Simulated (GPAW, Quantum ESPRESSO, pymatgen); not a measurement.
# How much do settings and programs move the PBE cell of Beryllium?, part 2 of 2

A determination of Beryllium (Acta Crystallographica, Section B 40 169 1984; from the Crystallography Open Database) has the symmetry P6_3/mmc by its coordinates and, in the standard setting, a = 2.2853 Å, c = 3.5842 Å; the temperature isn't stated. Of 2 other database entries left by a screen for date, conditions and known doubts (one for each paper, copies merged, outliers from papers on other subjects dropped), 2 agree within 0.3 % on the edges; their volumes differ by +0.1 to +0.1 %. The database also has entries of this formula in P2_12_12, which weren't examined. The calculations give a static lattice, without the thermal and zero-point expansion that the measured cell holds, so a cell somewhat smaller than measured can be the better one. The base settings aren't converged: a higher cutoff moves the PBE volume by +0.4 %. The base settings aren't converged: a denser mesh moves the PBE edges by up to 0.24 %. Before PBE is judged against this, how far do numerical settings and the program move its result?

Plane-wave DFT relaxations.

So far. Step 4 (PBE, cutoff 735 eV): PBE, cutoff 735 eV: volume error -2.0 %, against -2.3 % for PBE; the edges move by 0.13 % at most. Step 5 (PBE, k-mesh 12×12×7): PBE, k-mesh 12×12×7: volume error -2.4 %, against -2.3 % for PBE; the edges move by 0.16 % at most.

## (6) PBE, k-mesh 21×21×12

Level of this step: DFT, PBE, plane waves, GBRV 1.5 ultrasoft potentials, scalar-relativistic, no spin, cell and ions relaxed at zero pressure, no thermal or zero-point expansion (Quantum ESPRESSO).

This run takes the base input with another k-mesh, to see whether the cell has converged in Brillouin-zone sampling.

The input, pw.in:

```
&control
  calculation = 'vc-relax'
  pseudo_dir = './'
  outdir = './tmp'
  disk_io = 'none'
  tstress = .true.
  tprnfor = .true.
  forc_conv_thr = 3.89e-04
  etot_conv_thr = 1.0e-4
  nstep = 60
/
&system
  ibrav = 0
  nat = 2
  ntyp = 1
  ecutwfc = 40
  ecutrho = 240
  occupations = 'smearing'
  smearing = 'fd'
  degauss = 0.00367
/
&electrons
  conv_thr = 1.0e-08
  mixing_beta = 0.4
  electron_maxstep = 120
/
&ions
/
&cell
  press_conv_thr = 0.15
/
ATOMIC_SPECIES
  Be 9.012 be_pbe_v1.4.uspp.F.UPF
CELL_PARAMETERS angstrom
  2.28530000 0.00000000 0.00000000
  -1.14265000 1.97912786 0.00000000
  0.00000000 0.00000000 3.58420000
ATOMIC_POSITIONS crystal
  Be 0.33333333 0.66666667 0.25000000
  Be 0.66666667 0.33333333 0.75000000
K_POINTS automatic
  21 21 12 0 0 0
```

Launch:

```bash
OMP_NUM_THREADS=1 mpirun -n 4 pw.x -nk 4 -in pw.in > pw.x.log
```

What it wrote:

```text
[banner, memory and clock lines left out]
Program PWSCF v.7.5 starts

          URL

     Message from routine setup:
     using ibrav=0 with symmetry is DISCOURAGED, use correct ibrav instead

     G-vector sticks info

     bravais-lattice index     =            0
     lattice parameter (alat)  =       4.3186  a.u.
     unit-cell volume          =     109.3971 (a.u.)^3
     number of atoms/cell      =            2
[...]
Total force =     0.000000     Total SCF correction =     0.000000

     Computing stress (Cartesian axis) and pressure

          total   stress  (Ry/bohr**3)                   (kbar)     P=       -1.27
[...]
-0.00000000  -0.00000933  -0.00000000           -0.00       -1.37       -0.00
  -0.00000000  -0.00000000  -0.00000733           -0.00       -0.00       -1.08

     Message from routine punch:
     Nothing written, as per user request (disk_io='none')

     [... timings left out ...]
[key lines of the parts left out:]
!    total energy              =     -56.49239913 Ry
the Fermi energy is     8.7632 ev
convergence has been achieved in   6 iterations
```

The job ended after 18 s (4 MPI ranks of Arm Neoverse V1, shared host; peak memory 0.21 GiB).

Conventional cell: a = 2.2631 Å (-0.97 %), c = 3.5677 Å (-0.46 %); volume 7.912 Å³ an atom.

PBE, k-mesh 21×21×12: volume error -2.4 %, against -2.3 % for PBE; the edges move by 0.24 % at most.

## (7) PBE (GPAW)

Another program, GPAW, with other potentials tests how much of the PBE result belongs to the implementation.

An ASE script drives it: GPAW 26.7.0, plane waves to 700 eV, k-mesh 16×16×9, Fermi–Dirac 0.05 eV, symmetry fixed, BFGS on atoms and cell to 0.01 eV/Å.

Launch:

```bash
OMP_NUM_THREADS=1 mpirun -n 4 gpaw python run.py > run.log
```

What it wrote:

```text
Step     Time          Energy          fmax
BFGS:    0 --:--:--       -7.408809        0.073358
BFGS:    1 --:--:--       -7.409007        0.064257
BFGS:    2 --:--:--       -7.409596        0.006567
converged: True
cell: [  2.27603   2.27603   3.57103  90.       90.      120.     ]
pressure (GPa): 0.013
```

Conventional cell: a = 2.2760 Å (-0.41 %), c = 3.5710 Å (-0.37 %); volume 8.010 Å³ an atom.

PBE (GPAW): volume error -1.2 %, against -2.3 % for PBE; the edges move by 0.43 % at most; the base run's own cutoff isn't converged, which accounts for part at most of it.

## (8) PBE (QE, PseudoDojo)

Quantum ESPRESSO runs PBE again with another set of potentials, PseudoDojo 0.4.1 norm-conserving, and a cutoff of 1143 eV that wasn't tested.

Edit pw.in of step 6 so:

```diff
@@ -15,4 +15,4 @@
   ntyp = 1
-  ecutwfc = 40
-  ecutrho = 240
+  ecutwfc = 84
+  ecutrho = 336
   occupations = 'smearing'
@@ -32,3 +32,3 @@
 ATOMIC_SPECIES
-  Be 9.012 be_pbe_v1.4.uspp.F.UPF
+  Be 9.012 Be.upf
 CELL_PARAMETERS angstrom
@@ -41,2 +41,2 @@
 K_POINTS automatic
-  21 21 12 0 0 0
+  16 16 9 0 0 0
```

Launch:

```bash
OMP_NUM_THREADS=1 mpirun -n 4 pw.x -nk 4 -in pw.in > pw.x.log
```

What it wrote:

```text
[banner, memory and clock lines left out]
Program PWSCF v.7.5 starts

          URL

     Message from routine setup:
     using ibrav=0 with symmetry is DISCOURAGED, use correct ibrav instead

     G-vector sticks info

     bravais-lattice index     =            0
     lattice parameter (alat)  =       4.3186  a.u.
     unit-cell volume          =     109.3971 (a.u.)^3
     number of atoms/cell      =            2
[...]
Total force =     0.000000     Total SCF correction =     0.000000

     Computing stress (Cartesian axis) and pressure

          total   stress  (Ry/bohr**3)                   (kbar)     P=       -0.56
[...]
-0.00000000  -0.00000386  -0.00000000           -0.00       -0.57       -0.00
  -0.00000000  -0.00000000  -0.00000365           -0.00       -0.00       -0.54

     Message from routine punch:
     Nothing written, as per user request (disk_io='none')

     [... timings left out ...]
[key lines of the parts left out:]
!    total energy              =     -55.81954619 Ry
the Fermi energy is     8.7006 ev
convergence has been achieved in   6 iterations
```

It took 14 s on 4 MPI ranks; peak memory 0.21 GiB.

Conventional cell: a = 2.2705 Å (-0.65 %), c = 3.5652 Å (-0.53 %); volume 7.958 Å³ an atom.

PBE (QE, PseudoDojo): volume error -1.8 %, against -2.3 % for PBE; the edges move by 0.19 % at most.

## (9) Side by side

```csv
run,Δa (%),Δc (%),c/a,ΔV (%),wall time
PBE,-0.83,-0.70,1.5705,-2.3,8.2 s
"PBE, k-mesh 8×8×4",-1.47,+0.45,1.5989,-2.5,3.1 s
"PBE, cutoff 735 eV",-0.70,-0.59,1.5702,-2.0,12 s
"PBE, k-mesh 12×12×7",-0.95,-0.54,1.5749,-2.4,5.1 s
"PBE, k-mesh 21×21×12",-0.97,-0.46,1.5765,-2.4,18 s
PBE (GPAW),-0.41,-0.37,1.5690,-1.2,-
"PBE (QE, PseudoDojo)",-0.65,-0.53,1.5702,-1.8,14 s
```

The measured c/a is 1.5684. Quantum ESPRESSO times are on 4 MPI ranks of Arm Neoverse V1, shared host.

## (10) What came out

```json
{
  "measured volume": "8.105 Å³ an atom",
  "PBE, base settings": "7.915 Å³ an atom (-2.3 %)",
  "range over the runs of the table": "-2.5 to -1.2 %"
}
```

What this shows: Among the runs of the table, settings and programs move the PBE volume by 1.2 points at most (PBE (GPAW)) and single edges by 1.15 %, against a volume error of -2.3 % in the base run. A denser mesh and a higher cutoff move no edge by more than 0.24 %, so the base run isn't converged beyond that, and a plateau wasn't shown. Across programs and their potentials the volume differs by +1.2 points (PBE (GPAW)) and +0.5 points (PBE (QE, PseudoDojo)); against the run at the higher cutoff the differences are +0.8 and +0.2 points. For PBE (GPAW), the base run's own cutoff isn't converged, which accounts for part at most of it. Thermal and zero-point motion add to the measured volume, from a few tenths of a percent in stiff or open networks to a few percent in soft salts, soft metals and crystals of the lightest elements. A static lattice lacks it, so the fair target lies below the measured volume, by an amount that wasn't calculated. The series held 12 more runs that this account leaves out, of which 2 used unsound settings on purpose. Their results may lie outside the ranges given here.

[Logs are printed without paths, hosts, clocks, repeated set-up lines and the standing remarks that a program may print on its own settings, such as how far it seeks lower states.]

[Hosts, paths, dates, database ids (printed as entryN), source tags and the programs' standing remarks are cut or masked in the printed files.]

[Quantum ESPRESSO's closing line is left out.]
